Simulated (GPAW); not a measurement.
# PbSe (Clausthalite): what the settings do to the optical spectrum

Settings are changed, step by step, from a base run on PbSe (Clausthalite).

Program: GPAW 26.7.0. Level of theory: DFT, PBE, plane-wave PAW (GPAW data sets), scalar-relativistic, RPA, optical limit. Results are calculated unless marked as measured.

## Step 1: The structure

It takes space group Fm-3m (No. 225, cubic). The conventional cell has a = 6.121 Å, b = 6.121 Å, c = 6.121 Å, α = 90.00°, β = 90.00°, γ = 90.00°. Nearest to Pb lie 6 Se at 3.06 Å. Se has 6 Pb at 3.06 Å nearest. Farther neighbours and most contacts between anions are not listed.

Structure file:

```cif
data_structure
_symmetry_space_group_name_H-M 'Fm-3m'
_symmetry_Int_Tables_number 225
_cell_length_a 6.1213
_cell_length_b 6.1213
_cell_length_c 6.1213
_cell_angle_alpha 90.000
_cell_angle_beta 90.000
_cell_angle_gamma 90.000
_cell_volume 229.37
loop_
_atom_site_label
_atom_site_type_symbol
_atom_site_symmetry_multiplicity
_atom_site_Wyckoff_symbol
_atom_site_fract_x
_atom_site_fract_y
_atom_site_fract_z
_atom_site_occupancy
Pb1 Pb 4 a 0.00000 0.00000 0.00000 1
Se1 Se 4 b 0.50000 0.00000 0.00000 1
```

## Step 2: Ground state

First the ground state: is it a metal or has it a gap?

This step: DFT, PBE, plane-wave PAW (GPAW data sets), scalar-relativistic, ground state (GPAW 26.7.0).

File gs.py:

```python
from ase import Atoms
from ase.dft.bandgap import bandgap
from gpaw import GPAW, PW, FermiDirac

atoms = Atoms(['Pb', 'Se'],
              cell=[[0.000000000000, 3.060650000000, 3.060650000000],
                    [3.060650000000, 0.000000000000, 3.060650000000],
                    [3.060650000000, 3.060650000000, 0.000000000000]],
              scaled_positions=[[0.000000000000, 0.000000000000, 0.000000000000],
                                [0.500000000000, 0.500000000000, 0.500000000000]],
              pbc=[True, True, True])
atoms.calc = GPAW(mode=PW(500), xc='PBE', kpts={'size': (6, 6, 6), 'gamma': True},
                  occupations=FermiDirac(0.05), maxiter=150, txt='gs.txt')
print('energy (eV)', atoms.get_potential_energy())
print('Fermi level (eV)', atoms.calc.get_fermi_level())
print('valence electrons', atoms.calc.get_number_of_electrons())
print('gap (eV)', bandgap(atoms.calc, output=None)[0])
print('direct gap (eV)', bandgap(atoms.calc, direct=True, output=None)[0])
atoms.calc.write('gs.gpw')
```

Run with:

```console
$ OMP_NUM_THREADS=1 python gs.py
```

Numbers of over 12 decimals in the logs are rounded to 6 here.

Log:

```text
__  _  _
 | _ |_)|_||  |
 |__||  | ||/\| - 26.7.0

Versions:
  Python: 3.12.14
  ASE:    3.29.0
  Numpy:  2.5.5
  Scipy:  1.18.1
  Libxc:  7.0.0

Input parameters:
  mode=PW(ecut=500.0),
  kpts=MonkhorstPack(size=(6, 6, 6), gamma=True),
  maxiter=150,
  occupations=Occupations(name='fermi-dirac', width=0.05, fixmagmom=False),
  xc=XC(name='PBE')

Diagonalizing LCAO Hamiltonian
Converting LCAO to pw mode

[...]
|          2 |       -10.720 |     2.000 |
|          3 |       -10.720 |     2.000 |
[...]
|         11 |        10.792 |     0.000 |
|         12 |        10.792 |     0.000 |

Gap: 0.244 eV
Transition (v -> c):
  (s=0, k=15, n=9, [0.50, 0.50, 0.50]) -> (s=0, k=15, n=10, [0.50, 0.50, 0.50])
No difference between direct/indirect transitions

--- standard output ---
energy (eV) -8.396356
Fermi level (eV) 6.261444
valence electrons 20.0
gap (eV) 0.243829
direct gap (eV) 0.243829
[key lines of the parts left out:]
Converged in 8 steps
Free energy:      -8.396874
dipole moment: (-25.873335, -25.873335, -25.873335)  # |e|*Ang
```

The job ended after 11 s (1 thread of Arm Neoverse N1, shared host; peak memory 0.14 GiB).

Numbers from this step:

- energy: -8.396 eV
- Fermi energy: 6.261 eV
- gap on the k-mesh: 0.2438 eV
- direct gap on the mesh: 0.2438 eV
- electrons: 20

There is a gap, 0.24 eV on this mesh (points off the mesh can give less), so no carriers' term is needed.

## Step 3: Bands for the response

The response needs many more empty bands than the density does.

This step: DFT, PBE, plane-wave PAW (GPAW data sets), scalar-relativistic, bands at fixed density (GPAW 26.7.0).

File nscf.py:

```python
from ase.dft.bandgap import bandgap
from gpaw import GPAW, FermiDirac

calc = GPAW('gs.gpw').fixed_density(kpts={'size': (10, 10, 10), 'gamma': True}, nbands=44, convergence={'bands': 38},
                                    occupations=FermiDirac(0.001), txt='nscf.txt')
print('gap (eV)', bandgap(calc, output=None)[0])
print('direct gap (eV)', bandgap(calc, direct=True, output=None)[0])
print('top band over the Fermi level (eV)', min(calc.get_eigenvalues(kpt=k)[37] for k in range(len(calc.get_ibz_k_points()))) - calc.get_fermi_level())
calc.write('full.gpw', mode='all')
```

Run with:

```console
$ OMP_NUM_THREADS=1 python nscf.py
```

Log:

```text
Diagonalizing LCAO Hamiltonian
Converting LCAO to pw mode
convergence criteria:
- Maximum integral of absolute [eigenst]ate change: 4e-08 eV^2 / valence electron
maximum number of iterations: 150

SCF iterations
|iter     |      energy | eigst |  dens |
|iter:   1||             | +3.64 |       |
|iter:   2||             | +2.22 |       |
|iter:   3||             | +1.35 |       |
[...]
|iter:  16||             | -6.98 |       |
|iter:  17||             | -7.36 |       |
|iter:  18||             | -7.74c|       |
SCF steps: 18
  __  _  _
 | _ |_)|_||  |
 |__||  | ||/\| - 26.7.0

Versions:
  Python: 3.12.14
  ASE:    3.29.0
  Numpy:  2.5.5
  Scipy:  1.18.1
  Libxc:  7.0.0

Input parameters:
  mode=PW(ecut=500.0),
  convergence={'bands': 38},
  gpts=array([24, 24, 24]),
  kpts=MonkhorstPack(size=(10, 10, 10), gamma=True),
  maxiter=150,
  nbands=44,
  occupations=Occupations(name='fermi-dirac', width=0.001, fixmagmom=False),
  parallel={},
  xc=XC(name='PBE')

--- standard output ---
gap (eV) 0.243829
direct gap (eV) 0.243829
top band over the Fermi level (eV) 28.691246
```

The job ended after 2.6 min (1 thread; peak memory 0.21 GiB).

## Step 4: Dielectric function, RPA

Local fields let the induced charge screen the field inside the cell, which as a rule lowers ε, most along directions where the density is uneven.

This step: DFT, PBE, plane-wave PAW (GPAW data sets), scalar-relativistic, RPA, optical limit (GPAW 26.7.0).

File df.py:

```python
from gpaw.response.df import DielectricFunction

df = DielectricFunction('full.gpw', frequencies={'type': 'nonlinear', 'domega0': 0.03, 'omega2': 8},
                        ecut=50,
                        eta=0.15,
                        nbands=38,
                        txt='df.txt')
for direction in ['x']:
    df.get_dielectric_function(xc='RPA', direction=direction, filename=f'df_{direction}.csv')
```

Run with:

```console
$ OMP_NUM_THREADS=1 python df.py
```

Log:

```text
Using integrator: PointIntegrator
NonLinearFrequencyDescriptor(from 0.000 to 49.845 eV, 465 points)
Nonperiodic BCs:  [False False False]
Using integrator: PointIntegrator
NonLinearFrequencyDescriptor(from 0.000 to 49.845 eV, 465 points)
Nonperiodic BCs:  [False False False]

Calculating chi0 body with:
    Ground state adapter containing:
    Number of spins: 1
    Number of kpoints: 1000
    Number of irreducible kpoints: 47
    Number of completely occupied states: 10
    Number of partially occupied states: 10

    Linear response parametrization:
    q_c: [0.0, 0.0, 0.0]
[...]
Calculating chi0 optical extensions with:
    Ground state adapter containing:
    Number of spins: 1
    Number of kpoints: 1000
    Number of irreducible kpoints: 47
    Number of completely occupied states: 10
    Number of partially occupied states: 10

    Linear response parametrization:
    Number of frequency points: 465
    Planewave cutoff: 50.0
    Number of bands: 38
    Number of planewaves: 59
    Broadening (eta): 0.15
Integrating chi0 head and wings.

Symmetries of q_c:
    Direct symmetries (Uq -> q): 48
    Indirect symmetries (TUq -> q): 0
In total 48 allowed symmetries.

47 groups of equivalent kpoints. 95.3% reduction.

Integral kind: spectral function wings
```

Run time: 21 s. Hardware: 1 thread; peak memory 0.3 GiB.

Numbers from this step:

- electronic dielectric constant ε∞, mean over x, y and z (by symmetry where fewer were run): 27.40

Sum at mesh points, not converged in k; values under the direct gap are tails of Lorentzian lines. Im ε, E ∥ x against photon energy; read off at these points:

| photon energy (eV) | Im ε, E ∥ x |
| --- | --- |
| 0.00 | 0 |
| 0.24 | 7.94 |
| 0.50 | 2.57 |
| 1.00 | 3.60 |
| 1.50 | 11.1 |
| 2.00 | 21.2 |
| 2.39 | 50.2 |
| 2.50 | 43.5 |
| 3.00 | 16.5 |
| 3.50 | 17.5 |
| 4.00 | 7.00 |
| 4.50 | 4.99 |
| 5.00 | 3.52 |
| 5.50 | 3.05 |
| 6.00 | 2.40 |
| 6.50 | 2.36 |
| 7.00 | 2.64 |
| 7.50 | 2.32 |
| 8.00 | 2.79 |
| 8.50 | 2.49 |
| 9.00 | 1.97 |
| 9.50 | 1.57 |
| 10.00 | 1.69 |
| 10.50 | 1.32 |
| 11.00 | 1.29 |
| 11.50 | 1.16 |
| 12.00 | 1.06 |
| 12.50 | 0.963 |
| 13.00 | 1.07 |
| 13.50 | 0.868 |

The most distinct maxima of the Im ε, E ∥ x lie at 0.24 and 2.39 eV, the highest at 2.39 eV. 

## Step 5: Scissors of 0.4 eV

The gap is opened by hand; the transitions move up and the static response falls.

Changes to df.py since step 4:

```diff
@@ -6,2 +6,3 @@
                         nbands=38,
+                        eshift=0.4,
                         txt='df.txt')
```

Run with:

```console
$ OMP_NUM_THREADS=1 python df.py
```

Log:

```text
Using integrator: PointIntegrator
NonLinearFrequencyDescriptor(from 0.000 to 49.845 eV, 465 points)
Nonperiodic BCs:  [False False False]
Using integrator: PointIntegrator
NonLinearFrequencyDescriptor(from 0.000 to 49.845 eV, 465 points)
Nonperiodic BCs:  [False False False]

Calculating chi0 body with:
    Ground state adapter containing:
    Number of spins: 1
    Number of kpoints: 1000
    Number of irreducible kpoints: 47
    Number of completely occupied states: 10
    Number of partially occupied states: 10

    Linear response parametrization:
    q_c: [0.0, 0.0, 0.0]
[...]
Calculating chi0 optical extensions with:
    Ground state adapter containing:
    Number of spins: 1
    Number of kpoints: 1000
    Number of irreducible kpoints: 47
    Number of completely occupied states: 10
    Number of partially occupied states: 10

    Linear response parametrization:
    Number of frequency points: 465
    Planewave cutoff: 50.0
    Number of bands: 38
    Number of planewaves: 59
    Broadening (eta): 0.15
Integrating chi0 head and wings.

Symmetries of q_c:
    Direct symmetries (Uq -> q): 48
    Indirect symmetries (TUq -> q): 0
In total 48 allowed symmetries.

47 groups of equivalent kpoints. 95.3% reduction.

Integral kind: spectral function wings
```

Elapsed: 21 s, on 1 thread; peak memory 0.3 GiB.

Numbers from this step:

- electronic dielectric constant ε∞, mean over x, y and z (by symmetry where fewer were run): 21.01

The runs together. Table of Im ε by photon energy; read off at these points:

| photon energy (eV) | base run | scissors of 0.4 eV |
| --- | --- | --- |
| 0.000 | 0 | 0 |
| 0.250 | 7.95 | 1.02 |
| 0.500 | 2.57 | 4.69 |
| 0.750 | 1.89 | 6.29 |
| 1.000 | 3.60 | 2.30 |
| 1.250 | 8.97 | 2.46 |
| 1.500 | 11.1 | 5.83 |
| 1.750 | 11.9 | 10.4 |
| 2.000 | 21.2 | 11.3 |
| 2.250 | 40.1 | 14.0 |
| 2.394 | 50.2 | 21.1 |
| 2.500 | 43.5 | 24.8 |
| 2.750 | 22.0 | 49.2 |
| 3.000 | 16.5 | 33.0 |
| 3.250 | 18.6 | 19.5 |
| 3.500 | 17.5 | 18.1 |
| 3.750 | 13.6 | 17.8 |
| 4.000 | 7.00 | 16.7 |
| 4.250 | 5.93 | 10.6 |
| 4.500 | 4.99 | 6.33 |
| 4.750 | 4.29 | 5.34 |
| 5.000 | 3.52 | 5.09 |
| 5.250 | 3.45 | 3.83 |
| 5.500 | 3.05 | 3.62 |
| 5.750 | 2.65 | 3.24 |
| 6.000 | 2.40 | 2.98 |
| 6.250 | 2.59 | 2.53 |
| 6.500 | 2.36 | 2.38 |
| 6.750 | 2.31 | 2.54 |
| 7.000 | 2.64 | 2.36 |
| 7.250 | 2.19 | 2.46 |
| 7.500 | 2.32 | 2.41 |
| 7.750 | 2.83 | 2.26 |
| 8.000 | 2.79 | 2.51 |
| 8.250 | 2.44 | 2.87 |
| 8.500 | 2.49 | 2.81 |
| 8.750 | 2.12 | 2.39 |
| 9.000 | 1.97 | 2.40 |
| 9.250 | 1.81 | 2.03 |
| 9.500 | 1.57 | 1.94 |
| 9.750 | 1.63 | 1.69 |
| 10.000 | 1.69 | 1.62 |
| 10.250 | 1.31 | 1.69 |
| 10.500 | 1.32 | 1.56 |
| 10.750 | 1.29 | 1.27 |
| 11.000 | 1.29 | 1.34 |
| 11.250 | 1.09 | 1.30 |
| 11.500 | 1.16 | 1.27 |
| 11.750 | 1.21 | 1.03 |
| 12.000 | 1.06 | 1.25 |
| 12.250 | 1.03 | 1.13 |
| 12.500 | 0.963 | 1.04 |
| 12.750 | 0.935 | 1.02 |
| 13.000 | 1.07 | 0.936 |
| 13.250 | 0.969 | 1.04 |
| 13.500 | 0.868 | 1.01 |
| 13.750 | 0.593 | 0.970 |

ε∞ goes from 27.4 to 21.0, at about the same cost with the bands' step included (this step alone took 21 s, against 21 s).

## Step 6: Scissors of 0.8 eV

Changes to df.py since step 5:

```diff
@@ -6,3 +6,3 @@
                         nbands=38,
-                        eshift=0.4,
+                        eshift=0.8,
                         txt='df.txt')
```

Run with:

```console
$ OMP_NUM_THREADS=1 python df.py
```

Log:

```text
Using integrator: PointIntegrator
NonLinearFrequencyDescriptor(from 0.000 to 49.845 eV, 465 points)
Nonperiodic BCs:  [False False False]
Using integrator: PointIntegrator
NonLinearFrequencyDescriptor(from 0.000 to 49.845 eV, 465 points)
Nonperiodic BCs:  [False False False]

Calculating chi0 body with:
    Ground state adapter containing:
    Number of spins: 1
    Number of kpoints: 1000
    Number of irreducible kpoints: 47
    Number of completely occupied states: 10
    Number of partially occupied states: 10

    Linear response parametrization:
    q_c: [0.0, 0.0, 0.0]
[...]
Calculating chi0 optical extensions with:
    Ground state adapter containing:
    Number of spins: 1
    Number of kpoints: 1000
    Number of irreducible kpoints: 47
    Number of completely occupied states: 10
    Number of partially occupied states: 10

    Linear response parametrization:
    Number of frequency points: 465
    Planewave cutoff: 50.0
    Number of bands: 38
    Number of planewaves: 59
    Broadening (eta): 0.15
Integrating chi0 head and wings.

Symmetries of q_c:
    Direct symmetries (Uq -> q): 48
    Indirect symmetries (TUq -> q): 0
In total 48 allowed symmetries.

47 groups of equivalent kpoints. 95.3% reduction.

Integral kind: spectral function wings
```

It took 21 s on 1 thread; peak memory 0.3 GiB.

This step gave:

```
electronic dielectric constant ε∞, mean over x, y and z (by symmetry where fewer were run) : 17.72
```

The runs together. The Im ε by photon energy; read off at these points:

| photon energy (eV) | base run | scissors of 0.8 eV |
| --- | --- | --- |
| 0.00 | 0 | 0 |
| 0.24 | 7.94 | 0.274 |
| 0.50 | 2.57 | 0.747 |
| 1.00 | 3.60 | 8.27 |
| 1.50 | 11.1 | 2.22 |
| 2.00 | 21.2 | 8.42 |
| 2.39 | 50.2 | 11.4 |
| 2.50 | 43.5 | 11.7 |
| 3.00 | 16.5 | 33.9 |
| 3.18 | 18.9 | 50.4 |
| 3.50 | 17.5 | 24.5 |
| 4.00 | 7.00 | 19.0 |
| 4.50 | 4.99 | 14.9 |
| 5.00 | 3.52 | 6.20 |
| 5.50 | 3.05 | 4.70 |
| 6.00 | 2.40 | 3.59 |
| 6.50 | 2.36 | 2.81 |
| 7.00 | 2.64 | 2.55 |
| 7.50 | 2.32 | 2.34 |
| 8.00 | 2.79 | 2.24 |
| 8.50 | 2.49 | 2.79 |
| 9.00 | 1.97 | 2.59 |
| 9.50 | 1.57 | 2.22 |
| 10.00 | 1.69 | 1.89 |
| 10.50 | 1.32 | 1.66 |
| 11.00 | 1.29 | 1.40 |
| 11.50 | 1.16 | 1.32 |
| 12.00 | 1.06 | 1.18 |
| 12.50 | 0.963 | 1.27 |
| 13.00 | 1.07 | 1.04 |
| 13.50 | 0.868 | 0.934 |

ε∞ goes from 27.4 to 17.7, at about the same cost with the bands' step included (this step alone took 21 s, against 21 s).

The most distinct maxima of the Im ε (base run) lie at 0.24 and 2.39 eV, the highest at 2.39 eV. 

## Step 7: Scissors of 1.2 eV

Changes to df.py since step 6:

```diff
@@ -6,3 +6,3 @@
                         nbands=38,
-                        eshift=0.8,
+                        eshift=1.2,
                         txt='df.txt')
```

Run with:

```console
$ OMP_NUM_THREADS=1 python df.py
```

Log:

```text
Using integrator: PointIntegrator
NonLinearFrequencyDescriptor(from 0.000 to 49.845 eV, 465 points)
Nonperiodic BCs:  [False False False]
Using integrator: PointIntegrator
NonLinearFrequencyDescriptor(from 0.000 to 49.845 eV, 465 points)
Nonperiodic BCs:  [False False False]

Calculating chi0 body with:
    Ground state adapter containing:
    Number of spins: 1
    Number of kpoints: 1000
    Number of irreducible kpoints: 47
    Number of completely occupied states: 10
    Number of partially occupied states: 10

    Linear response parametrization:
    q_c: [0.0, 0.0, 0.0]
[...]
Calculating chi0 optical extensions with:
    Ground state adapter containing:
    Number of spins: 1
    Number of kpoints: 1000
    Number of irreducible kpoints: 47
    Number of completely occupied states: 10
    Number of partially occupied states: 10

    Linear response parametrization:
    Number of frequency points: 465
    Planewave cutoff: 50.0
    Number of bands: 38
    Number of planewaves: 59
    Broadening (eta): 0.15
Integrating chi0 head and wings.

Symmetries of q_c:
    Direct symmetries (Uq -> q): 48
    Indirect symmetries (TUq -> q): 0
In total 48 allowed symmetries.

47 groups of equivalent kpoints. 95.3% reduction.

Integral kind: spectral function wings
```

It took 21 s on 1 thread; peak memory 0.3 GiB.

Numbers from this step:

```
electronic dielectric constant ε∞, mean over x, y and z (by symmetry where fewer were run) : 15.60
main peak of Im epsilon, first axis                                                        : 3.591 eV
```

The runs together. Table of Im ε by photon energy; read off at these points:

| photon energy (eV) | base run | scissors of 1.2 eV |
| --- | --- | --- |
| 0.00 | 0 | 0 |
| 0.24 | 7.94 | 0.132 |
| 0.50 | 2.57 | 0.309 |
| 1.00 | 3.60 | 1.20 |
| 1.50 | 11.1 | 8.13 |
| 2.00 | 21.2 | 2.42 |
| 2.39 | 50.2 | 8.30 |
| 2.50 | 43.5 | 9.82 |
| 3.00 | 16.5 | 12.8 |
| 3.50 | 17.5 | 45.8 |
| 3.59 | 16.7 | 50.5 |
| 4.00 | 7.00 | 20.9 |
| 4.50 | 4.99 | 18.3 |
| 5.00 | 3.52 | 12.3 |
| 5.50 | 3.05 | 5.72 |
| 6.00 | 2.40 | 4.11 |
| 6.50 | 2.36 | 3.40 |
| 7.00 | 2.64 | 2.61 |
| 7.50 | 2.32 | 2.64 |
| 8.00 | 2.79 | 2.40 |
| 8.50 | 2.49 | 2.26 |
| 9.00 | 1.97 | 2.90 |
| 9.50 | 1.57 | 2.42 |
| 10.00 | 1.69 | 2.09 |
| 10.50 | 1.32 | 1.78 |
| 11.00 | 1.29 | 1.69 |
| 11.50 | 1.16 | 1.30 |
| 12.00 | 1.06 | 1.32 |
| 12.50 | 0.963 | 1.06 |
| 13.00 | 1.07 | 1.20 |
| 13.50 | 0.868 | 1.05 |

ε∞ goes from 27.4 to 15.6, at about the same cost with the bands' step included (this step alone took 21 s, against 21 s).

## Step 8: Scissors of 1.6 eV

A scissors shift moves all empty bands up rigidly, as a cheap stand-in for the quasiparticle correction.

Changes to df.py since step 7:

```diff
@@ -6,3 +6,3 @@
                         nbands=38,
-                        eshift=1.2,
+                        eshift=1.6,
                         txt='df.txt')
```

Run with:

```console
$ OMP_NUM_THREADS=1 python df.py
```

Log:

```text
Using integrator: PointIntegrator
NonLinearFrequencyDescriptor(from 0.000 to 49.845 eV, 465 points)
Nonperiodic BCs:  [False False False]
Using integrator: PointIntegrator
NonLinearFrequencyDescriptor(from 0.000 to 49.845 eV, 465 points)
Nonperiodic BCs:  [False False False]

Calculating chi0 body with:
    Ground state adapter containing:
    Number of spins: 1
    Number of kpoints: 1000
    Number of irreducible kpoints: 47
    Number of completely occupied states: 10
    Number of partially occupied states: 10

    Linear response parametrization:
    q_c: [0.0, 0.0, 0.0]
[...]
Calculating chi0 optical extensions with:
    Ground state adapter containing:
    Number of spins: 1
    Number of kpoints: 1000
    Number of irreducible kpoints: 47
    Number of completely occupied states: 10
    Number of partially occupied states: 10

    Linear response parametrization:
    Number of frequency points: 465
    Planewave cutoff: 50.0
    Number of bands: 38
    Number of planewaves: 59
    Broadening (eta): 0.15
Integrating chi0 head and wings.

Symmetries of q_c:
    Direct symmetries (Uq -> q): 48
    Indirect symmetries (TUq -> q): 0
In total 48 allowed symmetries.

47 groups of equivalent kpoints. 95.3% reduction.

Integral kind: spectral function wings
```

Wall time 21 s (1 thread); peak memory 0.3 GiB.

Numbers from this step:

- electronic dielectric constant ε∞, mean over x, y and z (by symmetry where fewer were run): 14.04
- main peak of Im epsilon, first axis: 3.992 eV

(Continued in part 2 of 2.)

[Machine, clock and banner lines and Python warnings are left out of the logs.]

[Logs are printed without paths, hosts, clocks, repeated set-up lines and the standing remarks that a program may print on its own settings, such as how far it seeks lower states.]

[Hosts, paths, dates, database ids (printed as entryN), source tags and the programs' standing remarks are cut or masked in the printed files.]
